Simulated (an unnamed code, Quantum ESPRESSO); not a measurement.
# Monolayer T-MoS2: surface electronic structure

How far below the vacuum do the levels of monolayer T-MoS2 lie, and where along the normal do they sit?

Main program and level: the unnamed code and Quantum ESPRESSO 7.5; DFT, PBEsol, plane-wave PAW, default files, scalar-relativistic, in the first sound run; inputs show where later runs differ.

Most raw output is cut from this account.

The database entry behind the starting cell has ideal inner coordinates that were not refined, so it need not match the best structure at ambient conditions.

## Step 1: Starting point

It takes space group R-3m (No. 166, trigonal). Conventional cell: a = 3.171 Å, b = 3.171 Å, c = 18.345 Å, α = 90.00°, β = 90.00°, γ = 120.00°. Nearest to Mo lie 6 S at 2.39 Å. Nearest to S lie 3 Mo at 2.39 Å. Farther neighbours and most contacts between anions are not listed.

## Step 2: The crystal that the slab is cut from

The crystal itself, as given and without relaxation, is the reference for what the surface changes.

input.yaml

```yaml
crystal:
  lattice:
    - [1.5855, 0.9153888518, 6.1149966667]
    - [-1.5855, 0.9153888518, 6.1149966667]
    - [0.0, -1.8307777036, 6.1149966667]
  atoms:
    - { symbol: Mo, position: [0.0, 0.0, 0.0] }
    - { symbol: S, position: [0.25, 0.25, 0.25] }
    - { symbol: S, position: [0.75, 0.75, 0.75] }
kpoints:
  mp_grid: { grid: [8, 8, 8] }
scf:
  occupations: { method: fermi_dirac, width: 0.02 }
  n_extra_bands: 4
hamiltonian:
  xc: pbesol
  pseudopotentials: { kind: paw }
output:
  forces: true
  stress: true
```

On the command line:

```
dft run input.yaml --threads 4 --pin off --max-ram 12288MiB --backend cpu --events-out ev --progress --plain --runs-dir out
```

The job ended after 1.5 s (4 threads of Intel Xeon 6975P-C (Granite Rapids), shared host; peak memory 0.43 GiB; 2.6 s of CPU time).

Numbers from this step:

```yaml
free_energy: -6669.2975 eV
energy_at_zero_smearing: -6669.2964 eV
smearing_term_ts: 0.002054 eV
fermi_energy: 11.10 eV
symmetry_operations: 12
pressure: 2.885 GPa
```

The largest force, 0.75 eV/Å, shows that the atoms would still move at this level, mesh and basis. At 2.9 GPa the cell is away from the equilibrium volume of this level: left free, it would expand.

## Step 3: Relaxation

System of this step: MoS2. The cell holds 3 atoms: 2 S and 1 Mo. Its edges and angles: a = 3.171 Å, b = 3.171 Å, c = 18.057 Å, α = 90.0°, β = 90.0°, γ = 120.0°. It derives from MoS2. How the cell was made: sheets cut from a layered crystal; 1 sheet. Regions: L1, 1 atom (1 S); L2, 1 atom (1 Mo); L3, 1 atom (1 S). Vacuum lies along c.

The cut or typed positions aren't at rest, and spectra shift with geometry, so the relaxation comes first. A dispersion term is on.

input.yaml

```yaml
crystal:
  lattice:
    - [3.171, 0.0, 0.0]
    - [-1.5855, 2.746166555, 0.0]
    - [0.0, 0.0, 18.0574983333]
  atoms:
    - { symbol: S, position: [0.333333333, 0.666666667, 0.584660075] }
    - { symbol: Mo, position: [0.666666667, 0.333333333, 0.5] }
    - { symbol: S, position: [0.0, 0.0, 0.415339925] }
kpoints:
  mp_grid: { grid: [12, 12, 1] }
scf:
  occupations: { method: fermi_dirac, width: 0.02 }
  n_extra_bands: 8
hamiltonian:
  xc: pbesol
  pseudopotentials: { kind: paw }
  dispersion: d3bj
output:
  forces: true
  write_potential: true
  volumetric_format: []
relax:
  f_tol: 0.03
  max_steps: 45
```

It took 1.8 s on 4 threads; peak memory 0.56 GiB.

Relaxation path:

```tsv
step	energy less that of the first step (eV)	largest force component (eV/Å)
1	0.0000	0.6636
2	-0.0258	0.1208
3	-0.0268	0.0009
4	-0.0268	0.0010
```

The run keeps the 12 symmetry operations that it works with, so distortions that break them were not tested.

The atoms that moved most (Å):

```tsv
atom	dx	dy	dz	length
S1	0.000	0.000	0.041	0.041
S3	0.000	0.000	-0.041	0.041
```

The relaxed structure:

```xyz
3
Lattice="3.1710 0.0000 0.0000 -1.5855 2.7462 0.0000 0.0000 0.0000 18.0575" Properties=species:S:1:pos:R:3
S     0.0000    1.8308   10.5983
Mo    1.5855    0.9154    9.0287
S     0.0000    0.0000    7.4592
```

This step gave:

| Property | Result |
| --- | --- |
| free energy | -6669.9935 eV |
| energy at zero smearing | -6669.9924 eV |
| smearing term TS | 0.002327 eV |
| Fermi energy | 0.3968 eV |
| work function, upper face | 5.116 eV |
| work function, lower face | 5.116 eV |

The relaxation ends 8.9 meV an atom lower, with a largest force component of 0.0010 eV/Å.

## Step 4: Bands by layer

The main run: bands along the zone's path, the projected DOS and the planar potential.

input.yaml

```yaml
crystal:
  lattice:
    - [3.1709999998, 0.0, 0.0]
    - [-1.5854999999, 2.7461665552, 0.0]
    - [0.0, 0.0, 18.0574983333]
  atoms:
    - { symbol: S, position: [0.3333333333, 0.6666666667, 0.5869208369] }
    - { symbol: Mo, position: [0.6666666667, 0.3333333333, 0.5] }
    - { symbol: S, position: [0.0, 0.0, 0.4130791631] }
kpoints:
  mp_grid: { grid: [12, 12, 1] }
scf:
  occupations: { method: fermi_dirac, width: 0.02 }
  n_extra_bands: 8
hamiltonian:
  xc: pbesol
  pseudopotentials: { kind: paw }
output:
  forces: true
  write_potential: true
  volumetric_format: []
  efg: { contact_densities: true }
  dos:
    projected: true
    de: 0.05
    e_range: [-30, 12]
    method: { smearing: { sigma: 0.12, scheme: gaussian } }
  eigenstates:
    kpoints:
      - [0.33333333, 0.33333333, 0.0]
      - [0.31666667, 0.31666667, 0.0]
      - [0.3, 0.3, 0.0]
      - [0.28333333, 0.28333333, 0.0]
      - [0.26666667, 0.26666667, 0.0]
      - [0.25, 0.25, 0.0]
      # [... 40 more points ...]
      - [0.36666667, 0.26666667, 0.0]
      - [0.35, 0.3, 0.0]
    e_range: [-8.0, 6.0]
    unfold:
      supercell_matrix: [[1, 0, 0], [0, 1, 0], [0, 0, 1]]
      layers:
        axis: 3
        edges: [0.191564, 0.434809, 0.466773, 0.533227, 0.56519, 0.808436]
```

The job ended after 2.2 s (4 threads; peak memory 0.57 GiB).

Numbers from this step:

* free energy: -6669.2700 eV
* energy at zero smearing: -6669.2688 eV
* Fermi energy: 0.3967 eV
* zero of energy: Fermi level
* share of occupied states in no projected shell: 0.011 of the occupied states in the window
* DOS at the Fermi level: 1.854 states/eV/cell

A(k,E), total over k along the path and E. Zero: Fermi level.

Values in eV⁻¹, 12 rows by 16 columns, each cell a mean:
```
1.6 0.3 0.1 1.1 2.1 2.1 1.9 2.0 1.4 1.5 1.7 0.5 0.4 1.0 1.0 1.4
0.1 1.3 1.8 0.8 0.2 0.1 0.0 0.1 0.7 0.5 0.1 0.4 0.9 1.0 0.3 0.1
1.2 0.6 0.5 1.1 0.6 0.1 0.0 0.1 0.4 1.2 1.9 1.7 0.9 1.1 1.8 1.6
1.9 1.8 1.6 1.1 1.5 2.1 1.9 2.0 1.6 0.8 0.1 0.1 0.0 0.1 0.4 1.6
0.0 0.1 0.6 1.0 1.2 1.4 3.2 2.0 0.9 0.2 0.1 0.1 0.1 0.6 0.8 0.1
0.0 0.0 0.1 0.6 1.0 1.8 0.4 1.4 1.7 1.9 2.0 2.0 1.4 0.5 0.0 0.0
0.1 0.3 1.0 0.5 1.7 1.4 1.0 1.1 1.5 0.9 1.1 1.1 1.4 1.7 0.5 0.1
2.2 1.6 1.2 2.0 1.1 1.0 1.3 1.1 1.3 1.5 1.0 0.6 0.3 0.5 1.4 2.3
0.8 2.2 1.8 1.1 0.6 1.1 0.7 1.1 0.7 0.8 1.3 1.5 1.8 1.9 2.4 0.9
2.8 1.0 1.9 2.0 1.6 0.1 0.0 0.1 0.7 1.8 1.5 1.1 1.2 1.2 1.1 2.5
0.6 1.1 0.2 0.1 0.3 1.1 1.1 1.1 0.9 0.1 0.7 0.9 0.1 0.3 1.0 0.7
0.0 0.0 0.0 0.0 0.0 0.0 0.0 0.0 0.0 0.0 0.0 0.2 1.0 0.8 0.1 0.0
```
Columns: k along the path (Å⁻¹) from 0 to 3.13; rows upwards: E (eV) from -7.7 to 3.36.

A(k,E), top over k along the path and E. Zero: Fermi level.

Ten even steps from '_' (0.00 eV⁻¹) to '@' (1.36 eV⁻¹), each cell a mean:
```
--__________::..__--==%%##%%++--------++--..__..::::______--
__::..________==**==--______::--....::____________..::::..__
____..::--::..__________________::..________________________
__________..______________________________....______________
____________....______________________::::..__________..____
--..__________..--::__________::--==--..________________..--
__::----------------##++::++##--::______________________::..
________....__________::%%--__________________________::____
____________....::::::--====::::..________________::::______
____________________::::__::::....::..____..::::--__________
____________::==----::______..--==----++**++==::____________
________::==..__..++--______::==::--==::______..--__________
______--::____--==__..------......____::====------++--..____
..--==____--++--________________....______________..--::--::
@@++--====--__..::....::::::....::--::::::::::::::..::####@@
__::++**==......____::______::____..::..----..____..----..__
__--..____::==__....__________..::::==::____::----::....::__
##--::::==++--++..________________::..::==--==--====------##
++++==--::______..::..________::::....::::____________..====
____________________::::::::::__________..--________..--____
____________________________________________::------..______
____________________________________________________________
```
Columns: k along the path (Å⁻¹) from 0 to 3.13; rows upwards: E (eV) from -7.7 to 3.36.

A(k,E), middle over k along the path and E. Zero: Fermi level.

Values in eV⁻¹, 12 rows by 16 columns, each cell a mean:
```
0.73 0.13 0.03 0.40 0.75 0.68 0.59 0.63 0.45 0.53 0.63 0.19 0.15 0.38 0.41 0.67
0.04 0.71 0.94 0.30 0.06 0.03 0.01 0.02 0.25 0.19 0.03 0.22 0.57 0.60 0.17 0.04
0.72 0.41 0.30 0.60 0.26 0.02 0.01 0.02 0.13 0.55 1.11 1.20 0.79 0.89 1.22 0.98
1.00 0.90 0.69 0.42 0.55 0.55 0.18 0.42 0.55 0.33 0.07 0.04 0.03 0.03 0.20 0.83
0.02 0.04 0.33 0.47 0.52 0.54 1.45 0.82 0.35 0.08 0.02 0.02 0.01 0.18 0.32 0.02
0.01 0.01 0.02 0.08 0.16 0.59 0.19 0.52 0.56 0.63 0.64 0.48 0.26 0.11 0.01 0.01
0.01 0.06 0.14 0.08 0.47 0.31 0.14 0.20 0.31 0.11 0.13 0.22 0.36 0.35 0.11 0.01
0.53 0.39 0.23 0.51 0.37 0.46 0.61 0.51 0.49 0.46 0.28 0.17 0.07 0.09 0.26 0.52
0.19 0.43 0.54 0.29 0.18 0.47 0.34 0.47 0.26 0.18 0.39 0.45 0.56 0.59 0.60 0.24
0.45 0.27 0.48 0.68 0.63 0.04 0.02 0.02 0.29 0.69 0.36 0.22 0.20 0.16 0.18 0.41
0.09 0.16 0.05 0.02 0.12 0.45 0.46 0.45 0.37 0.04 0.22 0.21 0.02 0.05 0.17 0.11
0.01 0.01 0.01 0.01 0.01 0.01 0.02 0.01 0.01 0.01 0.01 0.05 0.19 0.14 0.02 0.01
```
Columns: k along the path (Å⁻¹) from 0 to 3.13; rows upwards: E (eV) from -7.7 to 3.36.

Peaks of A(k,E) at the labelled points: for each region the eleven nearest the zero at most, each over 6 % of that point's highest, and the highest may be left out; weight and spread sum the levels within three half widths or 0.3 eV, so near peaks share levels. Peaks of the spectral function, the first 40 of 61 rows:

```tsv
point	weight on	E (eV)	A (1/eV)	weight near the peak	rms spread of levels (eV)
K	total	-5.74	12.96	3	0.111
K	total	-5.5	6.709	3	0.111
K	total	-3.92	13.58	3	0.06
K	total	-3.8	8.145	3	0.06
K	total	0.5	12.86	3	0.143
K	total	0.8	6.711	1	0
K	total	3.26	12.61	2	0
K	top	-5.74	3.324	0.836	0.115
K	top	-5.5	2.154	0.836	0.115
K	top	-3.92	3.484	0.889	0.063
K	top	-3.8	2.927	0.889	0.063
K	top	0.5	2.049	0.368	0.1
K	top	0.8	0.348	0.046	0
K	top	3.26	2.082	0.33	0
K	middle	-5.74	2.559	0.472	0.084
K	middle	-5.52	0.56	0.472	0.084
K	middle	-3.92	4.367	0.721	0.029
K	middle	0.5	6.961	1.698	0.146
K	middle	0.8	4.113	0.617	0
K	middle	3.26	5.889	0.934	0
Γ	total	-6.48	6.241	1	0
Γ	total	-3.96	12.74	2	0
Γ	total	-3	6.409	1	0
Γ	total	-0.96	17.42	3	0.016
Γ	total	-0.2	12.59	2	0
Γ	total	3.28	12.51	2	0
Γ	top	-6.48	1.287	0.206	0
Γ	top	-3.96	1.579	0.247	0
Γ	top	-3	1.937	0.304	0
Γ	top	-0.94	1.765	0.299	0.016
Γ	top	-0.2	4.716	0.753	0
Γ	top	3.28	3.849	0.615	0
Γ	middle	-6.48	2.633	0.422	0
Γ	middle	-3.96	6.389	1.004	0
Γ	middle	-3	0.691	0.105	0
Γ	middle	-0.96	9.367	1.557	0.013
Γ	middle	3.28	3.767	0.603	0
M	total	-5.32	6.263	1	0
M	total	-4.92	6.382	1	0
M	total	-4.12	6.183	1	0
```

The DOS has structure finer than the step of the table below, so its rows give means over 1 eV, whole bins alone (the curve runs from -16.7 to 5.72 eV). Peaks (eV: height): total -13.4: 4.21, -5.6: 5.55, -4.2: 4.69, -2.7: 3.97; S 3p -5.6: 3.63, -4.2: 2.75, -2.8: 2.77, -1.9: 1.41; Mo 4d -5.7: 1.76, 0.6: 1.98, 1.0: 2.00, 1.6: 2.22; S 3s -13.4: 3.22, -12.7: 2.18; Mo 5p* 2.6: 0.270, 3.9: 0.250, 5.4: 1.51.

* holds the states left over by the projection beside any projected weight of its own. DOS against E, zero at the Fermi level; means over each step; values in states/eV/cell:

```tsv
E (eV)	total	S 3p	Mo 4d	S 3s	Mo 5p*	Mo 5s
-16	0	0	0	0	0	0
-15	0.213	0.00453	5.2e-4	0.121	6.8e-4	0.0860
-14	1.06	0.0336	0.0607	0.795	0.0104	0.159
-13	2.67	0.0599	0.347	2.16	0.0228	0.0749
-12	0.0571	9.3e-4	0.00202	0.0529	7.2e-4	3.0e-4
-11	0	0	0	0	0	0
-10	0	0	0	0	0	0
-9	0	0	0	0	0	0
-8	0	0	0	0	0	0
-7	0.413	0.244	0.128	0.00600	0.00490	0.0305
-6	2.40	1.47	0.761	0.0622	0.0417	0.0682
-5	2.19	1.33	0.687	0.0817	0.0438	0.0439
-4	3.26	1.84	1.20	0.129	0.0547	0.0269
-3	2.35	1.70	0.501	0.0820	0.0551	0.0132
-2	1.50	1.01	0.430	0.0261	0.0311	0.00451
-1	1.52	0.609	0.869	0.0119	0.0297	0.00298
0	1.50	0.741	0.719	0.00752	0.0251	0.00871
1	2.10	0.525	1.51	0.00617	0.0279	0.0314
2	1.38	0.366	0.903	0.0256	0.0628	0.0255
3	2.16	0.980	0.965	0.0785	0.138	0.00338
4	1.20	0.434	0.512	0.0878	0.128	0.0411
5	0.770	0.0140	0.0127	0.0124	0.705	0.0259
```

This run's widths, added to any smearing of the DOS itself: Gaussian 0.35 eV, Lorentzian 0.2 eV plus 0.03 an eV of depth. The intensity by binding energy, zero at the Fermi level; values in % of the maximum within 13 eV:

```tsv
binding energy (eV)	21.2 eV	60 eV	150 eV	1486.7 eV	5950 eV
-1	1.69	1.69	1.58	1.29	0.433
0	18.7	17.4	14.5	13.2	3.37
1	60.5	55.3	41.1	43.8	11.2
2	49.4	49.2	53.5	33.3	9.47
3	62.3	65.5	81.1	42.3	14.2
4	97.4	96.9	95.0	71.3	23.0
5	64.3	65.1	68.0	46.9	16.1
6	54.8	55.2	58.0	39.4	13.4
7	15.6	15.8	16.7	11.5	4.36
8	2.52	3.02	3.19	2.51	1.34
9	1.19	1.97	2.08	1.96	1.41
10	0.732	2.08	2.19	2.45	2.13
11	0.502	3.44	3.64	4.57	4.39
12	-	12.5	13.3	17.7	17.8
13	-	72.7	75.9	103	103
14	-	34.8	37.6	50.4	52.6
15	-	8.86	9.80	13.2	14.4
16	-	2.41	2.60	3.41	3.52
```

Maxima picked by a test of local sharpness, so broad peaks and shoulders can be missing; peaks within 0.45 eV of a curve's cut are left out. Valence peaks, by row:

```tsv
photon energy (eV)	binding energy (eV)	height (% of the maximum within 13 eV)	main shell	its share (%)
21.2	5.6	81.47	Mo 4d	50.64
21.2	4.1	100	Mo 4d	57.56
21.2	2.75	71.55	S 3p	60.18
21.2	1.95	49.94	Mo 4d	51.15
21.2	1.1	62.2	Mo 4d	73.27
60	13.25	79.45	S 3s	83.22
60	5.6	81.58	S 3p	54.03
60	4.15	100	Mo 4d	47.62
60	2.8	74.9	S 3p	63.87
60	1.95	49.38	S 3p	54.16
60	1.1	57.15	Mo 4d	66.71
150	13.25	82.27	S 3s	92
150	5.6	88.15	S 3p	83.51
150	4.2	100	S 3p	78.68
150	2.8	91.71	S 3p	87.13
150	1.1	43.6	S 3p	69.73
1487	13.25	112.1	S 3s	88.77
1487	5.6	56.37	Mo 4d	56.94
1487	4.1	73.34	Mo 4d	61.04
1487	2.75	48.69	Mo 4d	45.35
1487	1.9	33.66	Mo 4d	60.24
1487	1.05	44.91	Mo 4d	79.74
5950	13.25	111.5	S 3s	95.32
5950	5.6	17.62	Mo 4d	42.35
5950	4.2	24.26	Mo 4d	41.59
5950	2.8	16.18	S 3s	36.28
5950	1.05	11.51	Mo 4d	72.29
```

From the Fermi level. Table of planar mean, electrostatic potential by z:

z (Å), planar mean, electrostatic potential (eV) and a bar from the least value:
```
      0.0        5.1 ##############################
      0.5        5.1 ##############################
      1.0        5.1 ##############################
      1.5        5.1 ##############################
      2.0        5.1 ##############################
      2.5        5.1 ##############################
      3.0        5.1 ##############################
      3.5        5.1 ##############################
      4.0        5.1 ##############################
      4.5        5.1 ##############################
      5.0        5.1 ##############################
      5.5        5.0 ##############################
      6.0        4.6 #############################
      6.5        2.6 ###########################
      7.0       -4.9 ##################
      7.5       -8.6 #############
      8.0       -7.3 ###############
      8.5      -11.9 #########
      9.0      -19.4 
      9.5      -13.1 ########
     10.0       -7.0 ###############
     10.5       -8.6 #############
     11.0       -5.8 #################
     11.5        2.0 ##########################
     12.0        4.5 #############################
     12.5        5.0 ##############################
     13.0        5.1 ##############################
     13.5        5.1 ##############################
     14.0        5.1 ##############################
     14.5        5.1 ##############################
     15.0        5.1 ##############################
     15.5        5.1 ##############################
     16.0        5.1 ##############################
     16.5        5.1 ##############################
     17.0        5.1 ##############################
     17.5        5.1 ##############################
```

Shapes are the site's partial DOS without matrix elements, which overweights lines from ligand s bands. Table of intensity by emission energy less the core level's binding energy, zero at the Fermi level; read off at these points; values in % of the unpolarised maximum:

```tsv
emission energy less the core level's binding energy (eV)	S K-beta	S K-beta, E along x	S K-beta, E along y	S K-beta, E along z	S L2,3	Mo L-beta2
-16.0	0.627	0.615	0.615	0.651	2.53	3.94
-15.0	1.13	1.10	1.10	1.19	11.6	6.98
-14.0	2.44	2.51	2.51	2.28	51.6	13.9
-13.0	3.04	2.95	2.95	3.21	94.7	17.7
-12.0	1.77	1.68	1.68	1.94	19.3	11.7
-11.0	1.64	1.65	1.65	1.63	3.27	8.20
-10.0	2.19	2.25	2.25	2.06	1.43	8.34
-9.0	3.47	3.67	3.67	3.08	0.836	11.2
-8.0	7.33	8.20	8.20	5.58	0.605	18.9
-7.0	25.6	30.3	30.3	16.1	1.05	38.1
-6.0	69.8	76.1	76.1	57.1	3.49	68.8
-5.0	89.7	84.9	84.9	99.2	5.47	91.9
-4.2	99.9	93.5	93.5	113	7.98	99.9
-4.0	98.6	94.4	94.4	107	7.38	99.0
-3.0	93.3	78.8	78.8	122	5.04	81.8
-2.8	93.1	76.6	76.6	126	4.98	78.9
-2.0	67.8	60.4	60.4	82.5	2.10	73.7
-1.0	40.1	35.9	35.9	47.9	0.940	69.7
0.0	17.5	15.6	15.6	18.3	0.210	42.7
1.0	4.80	4.33	4.33	5.19	0.100	19.5
```

Sums over each group's atoms; left-over states aren't shared out by site. Site centres, by row:

```tsv
group	element	shell	occupied states	centre of occupied part (eV)	centre up to the window's top (eV)
layer 1	S	3s	1.765	-12.26	-11.33
layer 1	S	3p	4.243	-3.936	-2.395
layer 2	Mo	5s	0.5122	-10.69	-7.597
layer 2	Mo	4d	5.164	-4.296	-1.44
layer 3	S	3s	1.765	-12.26	-11.33
layer 3	S	3p	4.243	-3.936	-2.395
```

[end of part 1 of 2]

[Logs are printed without paths, hosts, clocks, repeated set-up lines and the standing remarks that a program may print on its own settings, such as how far it seeks lower states.]

[Hosts, paths, dates, database ids (printed as entryN), source tags and the programs' standing remarks are cut or masked in the printed files.]

[Maps of the electrostatic potential energy from the unnamed code leave out the sawtooth potential of an applied field or a dipole correction, so their vacuum need not be flat; work functions include it.]
